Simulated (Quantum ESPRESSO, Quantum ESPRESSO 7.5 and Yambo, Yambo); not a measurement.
# FeS2 (Marcasite): G0W0 on several meshes in Yambo

Aim: the GW shift of FeS2 (Marcasite) against the k mesh.

Main program and level: Quantum ESPRESSO 7.5 and Yambo 5.3.0; PBE and many-body steps on it, plane waves.

The database entry behind the starting cell differs from later determinations by our own check (an axis about 0.6 % short against later determinations), so it need not match the best structure at ambient conditions.

## Step 1: Starting point

Symmetry: Pnnm, No. 58, orthorhombic system. Conventional cell: a = 4.440 Å, b = 5.390 Å, c = 3.370 Å, α = 90.00°, β = 90.00°, γ = 90.00°. Nearest to Fe lie 6 S at 2.21 to 2.24 Å. Nearest to S lie 3 Fe at 2.21 to 2.24 Å and 1 S at 2.25 Å. Farther neighbours and most contacts between anions are not listed.

Structure file:

```cif
data_structure
_symmetry_space_group_name_H-M 'P 1'
_symmetry_Int_Tables_number 1
_cell_length_a 4.4400
_cell_length_b 5.3900
_cell_length_c 3.3700
_cell_angle_alpha 90.000
_cell_angle_beta 90.000
_cell_angle_gamma 90.000
_cell_volume 80.65
loop_
_atom_site_label
_atom_site_type_symbol
_atom_site_fract_x
_atom_site_fract_y
_atom_site_fract_z
_atom_site_occupancy
Fe1 Fe 0.00000 0.00000 0.00000 1
Fe2 Fe 0.50000 0.50000 0.50000 1
S3 S 0.20300 0.37500 0.00000 1
S4 S 0.29700 0.87500 0.50000 1
S5 S 0.79700 0.62500 0.00000 1
S6 S 0.70300 0.12500 0.50000 1
```

The cell and positions come from the Crystallography Open Database and are kept as given unless a step says otherwise.

## Step 2: Empty states on the mesh, 4×2×4 mesh, 545 bands

This step: Quantum ESPRESSO 7.5; DFT, PBE, plane waves, norm-conserving pseudopotentials.

The sums over transitions need many empty states on a uniform mesh; this step solves for them.

Input file pw.in:

```
&control
  calculation = 'nscf'
  prefix = 'x'
  outdir = 'o'
  pseudo_dir = 'pseudo'
/
&system
  ibrav = 0
  nat = 6
  ntyp = 2
  ecutwfc = 82.0
  nbnd = 545
  force_symmorphic = .true.
/
&electrons
  conv_thr = 1e-9
  electron_maxstep = 80
  diago_full_acc = .true.
  diago_thr_init = 5e-6
/
ATOMIC_SPECIES
  Fe 55.845 Fe.upf
  S 32.06 S.upf
CELL_PARAMETERS angstrom
  4.4400000000 0.0000000000 0.0000000000
  0.0000000000 5.3900000000 0.0000000000
  0.0000000000 0.0000000000 3.3700000000
ATOMIC_POSITIONS crystal
  Fe 0.0000000000 0.0000000000 0.0000000000
  Fe 0.5000000000 0.5000000000 0.5000000000
  S 0.2030000000 0.3750000000 0.0000000000
  S 0.2970000000 0.8750000000 0.5000000000
  S 0.7970000000 0.6250000000 0.0000000000
  S 0.7030000000 0.1250000000 0.5000000000
K_POINTS automatic
  4 2 4 0 0 0
```

The run is started by

```bash
> OMP_NUM_THREADS=1 mpirun -n 16 pw.x -nk 4 -in pw.in > pw.out
```

Log:

```text
Program PWSCF v.7.5 starts

     This program is part of the open-source Quantum ESPRESSO suite
     for quantum simulation of materials; please cite
         "P. Giannozzi et al., J. Phys.:Condens. Matter 21 395502 (2009);
         "P. Giannozzi et al., J. Phys.:Condens. Matter 29 465901 (2017);
         "P. Giannozzi et al., J. Chem. Phys. 152 154105 (2020);
     in publications or presentations arising from this work. More details at

     Atomic positions and unit cell read from directory:
     o/x.save/

     Message from routine setup:
[...]
196.7620

          k = 0.0000 0.0000-0.6588 (  6846 PWs)   bands (ev):

[...]
41.4231  41.4231  42.2441  42.2441  42.8746  42.8746  44.1644  44.1644
     [... 57 further rows ...]
   194.3977 194.3977 194.8821 194.8821 195.4104 195.4104 195.4243 195.4243
   196.3542

          k = 0.0000-0.4119 0.0000 (  6806 PWs)   bands (ev):

     [... further k-points ...]

     highest occupied, lowest unoccupied level (ev):    12.7389   13.5674

     XML data file, pseudopotentials, collected wavefunctions

=------------------------------------------------------------------------------=
   JOB DONE.
=------------------------------------------------------------------------------=
```

The job ended after 4.3 min (16 MPI ranks of Arm Neoverse V1, shared host; peak memory 2.8 GiB).

This step gave:

```
gap                                                           : 0.8286 eV
k of the valence top                                          : 0.25, 0, 0.25
k of the conduction bottom                                    : 0, -0.5, -0.5
least direct gap                                              : 1.171 eV
k points computed                                             : 18
lowest point of the top converged band, above the valence top : 181.5398 eV
```

On this mesh the gap is 0.829 eV.

The density comes from a self-consistent run that is not shown.

## Step 3: Conversion and set-up

This step: Yambo 5.3.0; conversion and set-up on PBE, plane waves, norm-conserving pseudopotentials.

The states are converted to the many-body program's format and the q mesh is built.

The run is started by

```bash
> (cd o/x.save; p2y > p2y.log; mv SAVE ../..); yambo > setup.log
```

Log:

```text
 Yambo, version 5.3.0

 [02] CORE Variables Setup
 =========================

  [02.01] Unit cells
  ==================

  Cell kind             :  Unknown
  Atoms in the cell     :  Fe  S
  number of Fe atoms    :  2
  number of S  atoms    :   4

  List of atomic masses
  Mass of Fe    :  55.84500
  Mass of S     :  32.06000

  List of atomic coordinates    : [cc]
  Fe1       :  0.000000  0.000000  0.000000  order 1
  Fe2       :  4.195192  5.092812  3.184189  order 2
  S1       :  1.703248  3.819609  0.000000  order 3
  S2       :  2.491944  8.912421  3.184189  order 4
[...]
K/Q-points units:
 rlu = crystal or reduced units; cc = cartesian coordinates; iku = interal k-units

 Q [ 1]         [rlu]:  0.000000  0.000000  0.000000
 Q [ 2]         [rlu]:  0.000000  0.000000  0.250000
 Q [ 3]         [rlu]:  0.000000  0.000000 -0.500000
[...]
Q [ 8]         [rlu]:  0.250000  0.000000  0.250000
 Q [ 9]         [rlu]:  0.250000  0.000000 -0.500000
 Q [10]         [rlu]:  0.250000 -0.500000  0.000000
     [... 6 further rows ...]
 Q [17]         [rlu]: -0.500000 -0.500000  0.250000
 Q [18]         [rlu]: -0.500000 -0.500000 -0.500000

  [03.01] X indexes
  =================

   [03.01.01] Sigma indexes
   ========================

 [06] Game Over & Game summary
```

## Step 4: 4×2×4

G0W0 replaces the xc potential by the self-energy, built once from these orbitals. Only a window of levels is corrected, while the sums run over the empty bands that the input names.

This step: G0W0 on PBE, plane waves, norm-conserving pseudopotentials.

Input file gw2.in:

```
HF_and_locXC
gw0
dyson
ppa
em1d
rim_cut
RandQpts= 1000000
RandGvec= 1 RL
EXXRLvcs= 82 Ry
VXCRLvcs= 328 Ry
Chimod= "HARTREE"
% BndsRnXp
 1 | 239 |
%
NGsBlkXp= 10.5 Ry
% LongDrXp
 1 | 1 | 1 |
%
% GbndRnge
 1 | 239 |
%
DysSolver= "n"
ExtendOut
PPAPntXp= 27.21138 eV
% QPkrange
 8 | 8 | 27 | 30 |
 6 | 6 | 27 | 30 |
 1 | 1 | 27 | 30 |
%
```

The run is started by

```bash
> OMP_NUM_THREADS=1 mpirun -n 16 yambo -F gw2.in -J gw2 -C gw2 > gw2.log
```

Log:

```text
 Yambo, version 5.3.0

 [02] CORE Variables Setup
 =========================

  [... cell, symmetries and grids as in the set-up ...]

  [02.05] Energies & Occupations
  ==============================

  [X] === General ===
  [X] Electronic Temperature                        :  0.000000  0.000000 [eV K]
  [X] Bosonic    Temperature                        :  0.000000  0.000000 [eV K]
  [X] Finite Temperature mode                       : no
  [X] El. density                                   :  0.69436E+24 [cm-3]
  [X] Fermi Level                                   :  12.73887 [eV]

  [X] === Gaps and Widths ===
  [X] Conduction Band Min                           :  0.828551 [eV]
  [X] Valence Band Max                              :  0.000000 [eV]
  [X] Filled Bands                                  :  28
  [X] Empty Bands                                   :    29   545
  [X] Direct Gap                                    :  1.171309 [eV]
  [X] Direct Gap localized at k                     :   6
  [X] Indirect Gap                                  :  0.828551 [eV]
  [X] Indirect Gap between kpts                     :   8   6
  [X] Last valence band width                       :  0.925233 [eV]
  [X] 1st conduction band width                     :  0.947475 [eV]

 [03] Transferred momenta grid and indexing
 ==========================================

 IBZ Q-points                                      :  18
 BZ  Q-points                                      :   32

 K/Q-points units:
 rlu = crystal or reduced units; cc = cartesian coordinates; iku = interal k-units

 Q [ 1]         [rlu]:  0.000000  0.000000  0.000000
 Q [ 2]         [rlu]:  0.000000  0.000000  0.250000
 Q [ 3]         [rlu]:  0.000000  0.000000 -0.500000
 Q [ 4]         [rlu]:  0.000000 -0.500000  0.000000
 Q [ 5]         [rlu]:  0.000000 -0.500000  0.250000
 Q [ 6]         [rlu]:  0.000000 -0.500000 -0.500000
 Q [ 7]         [rlu]:  0.250000  0.000000  0.000000
 Q [ 8]         [rlu]:  0.250000  0.000000  0.250000
 Q [ 9]         [rlu]:  0.250000  0.000000 -0.500000
 Q [10]         [rlu]:  0.250000 -0.500000  0.000000
     [... 6 further rows ...]
 Q [17]         [rlu]: -0.500000 -0.500000  0.250000
 Q [18]         [rlu]: -0.500000 -0.500000 -0.500000

 [04] Coloumb potential Random Integration (RIM)
 ===============================================

  [04.01] RIM initialization
  ==========================

  * Diagonal components only detected *

  8 x (sBL volume)        :  0.113941 [a.u.]
  sBZ random points       :  1000000
  Points outside the sBZ  :   7992674
  RL volume               :  0.455765 [a.u.]
  Integrated volume       :  0.456183 [a.u.]

  [04.02] RIM integrals
  =====================

  Gamma point sphere radius             :  0.087938 [a.u.]
  Points outside the sphere             :   799957
  [Int_sBZ(q=0) 1/q^2]*(Vol_sBZ)^(-1/3) =:  7.516099
                                 should be <:  7.795600

  Summary of Coulomb integrals for non-metallic bands |Q|[au] RIM/Bare

  Q [1] 0.100000E-4 0.964146 * Q [7] 0.187214 0.870156
  Q [2] 0.246656 1.041117 * Q [4] 0.308434 1.164716
  Q [8] 0.309658 1.012278 * Q [10] 0.360805 1.082167
  Q [13] 0.374428 0.969121 * Q [5] 0.394931 1.085846
  Q [11] 0.437058 1.051129 * Q [14] 0.448369 0.993112
  Q [16] 0.485106 1.017945 * Q [3] 0.493311 1.016749
  Q [9] 0.527641 1.011751 * Q [17] 0.544212 1.015843
  Q [6] 0.581797 1.024693 * Q [12] 0.611176 1.019169
  Q [15] 0.619316 1.004391 * Q [18] 0.691870 1.010305

 [WARNING] [Xp] User bands 1-239 break level degeneracy

 [05] Dipoles
 ============

  [05.01] Setup: observables and procedures
  =========================================

  [WARNING] [x,Vnl] slows the Dipoles computation. To neglect it rename the ns.kb_pp file

 [06] Dynamic Dielectric Matrix (PPA)
 ====================================

 [SLK-Inversion]  Pools        :   4
 [SLK-Inversion]  BLACS grid   :  2  2

 [WR./gw2//ndb.pp]---------------------------------------------------------------
  Brillouin Zone Q/K grids (IBZ/BZ)                :   18   32   18   32
  RL vectors                                       :   8413 [WF]
  Coulomb cutoff potential                         : none
  Electronic Temperature                           :  0.000000 [K]
  Bosonic    Temperature                           :  0.000000 [K]
  PPA    diel. fun.  energies                      : Perdew, Burke & Ernzerhof(X)+Perdew, Burke & Ernzerhof(C)
  wavefunctions                                    : Perdew, Burke & Ernzerhof(X)+Perdew, Burke & Ernzerhof(C)
  Global Gauge                                     : length
  X matrix size                                    :  297
  X band range                                     :    1  239
  X e/h energy range                               : -1.000000 -1.000000 [eV]
  X Time ordering                                  : R
  X Hxc Kernel                                     : HARTREE
  X Drude frequency                                :  0.000000  0.000000
  X poles                                          :  100.0000 [o/o]
  RL vectors in the sum                            :   8413
  [r,Vnl] included                                 : yes
  Field direction                                  :  0.577350E-5  0.577350E-5  0.577350E-5
  BZ energy Double Grid                            : no
  BZ energy DbGd points                            : 0
  BZ Q point size factor                           : -1.000000
  X Optical Averaged directions                    : none

 [07] Local Exchange-Correlation + Non-Local Fock
 ================================================

 [VXC] Plane waves :   54623
 [EXS] Plane waves :   6815

 QP @ state[ 1 ] K range:  1  1
 QP @ state[ 1 ] b range:  27  30
 QP @ state[ 2 ] K range:   6   6
 QP @ state[ 2 ] b range:  27  30
 QP @ state[ 3 ] K range:   8   8
 QP @ state[ 3 ] b range:  27  30

 [xc] Functional : Perdew, Burke & Ernzerhof(X)+Perdew, Burke & Ernzerhof(C)
 [xc] LIBXC used to calculate xc functional
  PP Number of Atomic Species                      :  2
  NLCC RL compoments                               :   54623
  PP Number of Atomic Species                      :  2
  NLCC RL compoments                               :   54623

 [xc] E_xc :  -35.09857 [Ha]
      E_xc :  -70.19714 [Ry]

  Local XC kind (lXC) : Perdew, Burke & Ernzerhof(X)+Perdew, Burke & Ernzerhof(C)
  Non-Local XC kind (nlXC) : Hartree-Fock

  Corrections @ K [1] :  [eV]
 <27|nlXC|27> = -30.39589  0.14148E-16 <27|lXC|27> = -26.40825 -0.37725E-15
 <28|nlXC|28> = -27.58977  0.17580E-18 <28|lXC|28> = -25.53870 -0.37855E-15
 <29|nlXC|29> = -9.678110  0.43484E-17 <29|lXC|29> = -13.29750  0.37763E-15
 <30|nlXC|30> = -22.27413  0.10258E-18 <30|lXC|30> = -26.69402 -0.11399E-18

  Corrections @ K [6] :  [eV]
 <27|nlXC|27> = -32.52910  0.43903E-17 <27|lXC|27> = -27.10643 -0.75516E-15
 <28|nlXC|28> = -32.52960 -0.30184E-17 <28|lXC|28> = -27.10621 -0.18881E-15
[...]
Corrections @ K [8] :  [eV]
[...]
<28|nlXC|28> = -29.65247  0.49763E-17 <28|lXC|28> = -25.34800  0.37753E-15
 <29|nlXC|29> = -17.87485 -0.17864E-17 <29|lXC|29> = -23.79391 -0.11802E-15
 <30|nlXC|30> = -18.64291 -0.36072E-17 <30|lXC|30> = -23.72912  0.18865E-15

 [08] Dyson equation: Newton solver
 ==================================

  [08.01] G0W0 (W PPA)
  ====================

  [  GW  ] Bands range     :    1  239
  [GW/PPA] G damping       :  0.100000 [eV]

  QP @ state[ 1 ] K range:  1  1
  QP @ state[ 1 ] b range:  27  30
  QP @ state[ 2 ] K range:   6   6
  QP @ state[ 2 ] b range:  27  30
  QP @ state[ 3 ] K range:   8   8
  QP @ state[ 3 ] b range:  27  30

   Sc/G bands                                       :    1  239
   Sc/G damping                                     :  0.100000 ev
   Sc bands terminator                              : no
   Sx RL components                                 :   6815

   QP @ state[ 1 ] K range                          :  1  1
   QP @ state[ 1 ] b range                          :  27  30
   QP @ state[ 2 ] K range                          :   6   6
   QP @ state[ 2 ] b range                          :  27  30
   QP @ state[ 3 ] K range                          :   8   8
   QP @ state[ 3 ] b range                          :  27  30
   GF energies kind                                 : Perdew, Burke & Ernzerhof(X)+Perdew, Burke & Ernzerhof(C)
   GF WF`s kind                                     : Perdew, Burke & Ernzerhof(X)+Perdew, Burke & Ernzerhof(C)
   Xs energies kind                                 : Perdew, Burke & Ernzerhof(X)+Perdew, Burke & Ernzerhof(C)
   Xs WF`s kind                                     : Perdew, Burke & Ernzerhof(X)+Perdew, Burke & Ernzerhof(C)

 [11] Game Over & Game summary
```

Hardware: 16 MPI ranks.

This step gave:

- G0W0 gap on the points computed: 0.3981 eV
- starting gap on the mesh: 0.8286 eV
- k of the valence top: 0.25, 0, 0.25
- k of the conduction bottom: 0, 0, 0
- least direct G0W0 gap on the computed points: 0.8147 eV
- Z at the valence top: 0.7238
- Z at the conduction bottom: 0.7852

The gap on the mesh goes from 0.83 eV to 0.40 eV, a correction of −0.43 eV.

## Step 5: Empty states on the mesh, 2×2×4 mesh, 239 bands

This step: Quantum ESPRESSO 7.5; DFT, PBE, plane waves, norm-conserving pseudopotentials.

Edit pw.in of step 2 so:

```diff
@@ -11,3 +11,3 @@
   ecutwfc = 82.0
-  nbnd = 545
+  nbnd = 239
   force_symmorphic = .true.
@@ -35,2 +35,2 @@
 K_POINTS automatic
-  4 2 4 0 0 0
+  2 2 4 0 0 0
```

The run is started by

```bash
> OMP_NUM_THREADS=1 mpirun -n 16 pw.x -nk 4 -in pw.in > pw.out
```

Log:

```text
[banner, memory and clock lines left out]
Program PWSCF v.7.5 starts

     Atomic positions and unit cell read from directory:
     o/x.save/

     Message from routine setup:
     using ibrav=0 with symmetry is DISCOURAGED, use correct ibrav instead

     bravais-lattice index     =            0
     lattice parameter (alat)  =       8.3904  a.u.
     unit-cell volume          =     544.2497 (a.u.)^3
     number of atoms/cell      =            6
     number of atomic types    =            2
     number of electrons       =        56.00
[...]
[... 18 further rows ...]
[...]
106.5673 107.2595 107.5068 107.6433 107.9711 108.4290 108.4684

          k = 0.0000 0.0000-0.6588 (  6846 PWs)   bands (ev):

[...]
41.4231  41.4231  42.2441  42.2441  42.8746  42.8746  44.1644  44.1644
     [... 18 further rows ...]
   104.2726 104.2726 104.3887 104.3887 104.6791 104.6791 105.0884 105.0884
   105.4559 105.4559 106.2719 106.2719 107.0669 107.0669 109.0855

          k = 0.0000-0.4119 0.0000 (  6806 PWs)   bands (ev):

     [... further k-points ...]

     highest occupied, lowest unoccupied level (ev):    12.7297   13.5674

     XML data file, pseudopotentials, collected wavefunctions
```

Run time: 25 s. Hardware: 16 MPI ranks; peak memory 1.4 GiB; 6.4 min of CPU time.

Numbers from this step:

```
gap                                                           : 0.8378 eV
k of the valence top                                          : 0, -0.5, 0.25
k of the conduction bottom                                    : 0, -0.5, -0.5
least direct gap                                              : 1.171 eV
k points computed                                             : 12
lowest point of the top converged band, above the valence top : 94.0127 eV
```

On this mesh the gap is 0.838 eV.

## Step 6: Conversion and set-up

This step: Yambo 5.3.0; conversion and set-up on PBE, plane waves, norm-conserving pseudopotentials.

The run is started by

```bash
> (cd o/x.save; p2y > p2y.log; mv SAVE ../..); yambo > setup.log
```

Log:

```text
 Yambo, version 5.3.0

 [02] CORE Variables Setup
 =========================

  [02.01] Unit cells
  ==================

  Cell kind             :  Unknown
  Atoms in the cell     :  Fe  S
  number of Fe atoms    :  2
  number of S  atoms    :   4

  List of atomic masses
  Mass of Fe    :  55.84500
  Mass of S     :  32.06000

  List of atomic coordinates    : [cc]
  Fe1       :  0.000000  0.000000  0.000000  order 1
  Fe2       :  4.195192  5.092812  3.184189  order 2
  S1       :  1.703248  3.819609  0.000000  order 3
  S2       :  2.491944  8.912421  3.184189  order 4
[...]
K/Q-points units:
 rlu = crystal or reduced units; cc = cartesian coordinates; iku = interal k-units

 Q [ 1]         [rlu]:  0.000000  0.000000  0.000000
 Q [ 2]         [rlu]:  0.000000  0.000000  0.250000
 Q [ 3]         [rlu]:  0.000000  0.000000 -0.500000
[...]
Q [ 8]         [rlu]: -0.500000  0.000000  0.250000
 Q [ 9]         [rlu]: -0.500000  0.000000 -0.500000
 Q [10]         [rlu]: -0.500000 -0.500000  0.000000
 Q [11]         [rlu]: -0.500000 -0.500000  0.250000
 Q [12]         [rlu]: -0.500000 -0.500000 -0.500000

  [03.01] X indexes
  =================

   [03.01.01] Sigma indexes
   ========================

 [06] Game Over & Game summary
```

Hardware: 1 MPI rank.

(Part 1 of 2 ends here.)

[Paths, hosts, dates, memory and timing lines, banners, echoed tables and standing remarks are left out of the program output.]

[Logs are printed without paths, hosts, clocks, repeated set-up lines and the standing remarks that a program may print on its own settings, such as how far it seeks lower states.]

[Runs of the session that timed out or met a known fault of the program may be left out.]

[Hosts, paths, dates, database ids (printed as entryN), source tags and the programs' standing remarks are cut or masked in the printed files.]
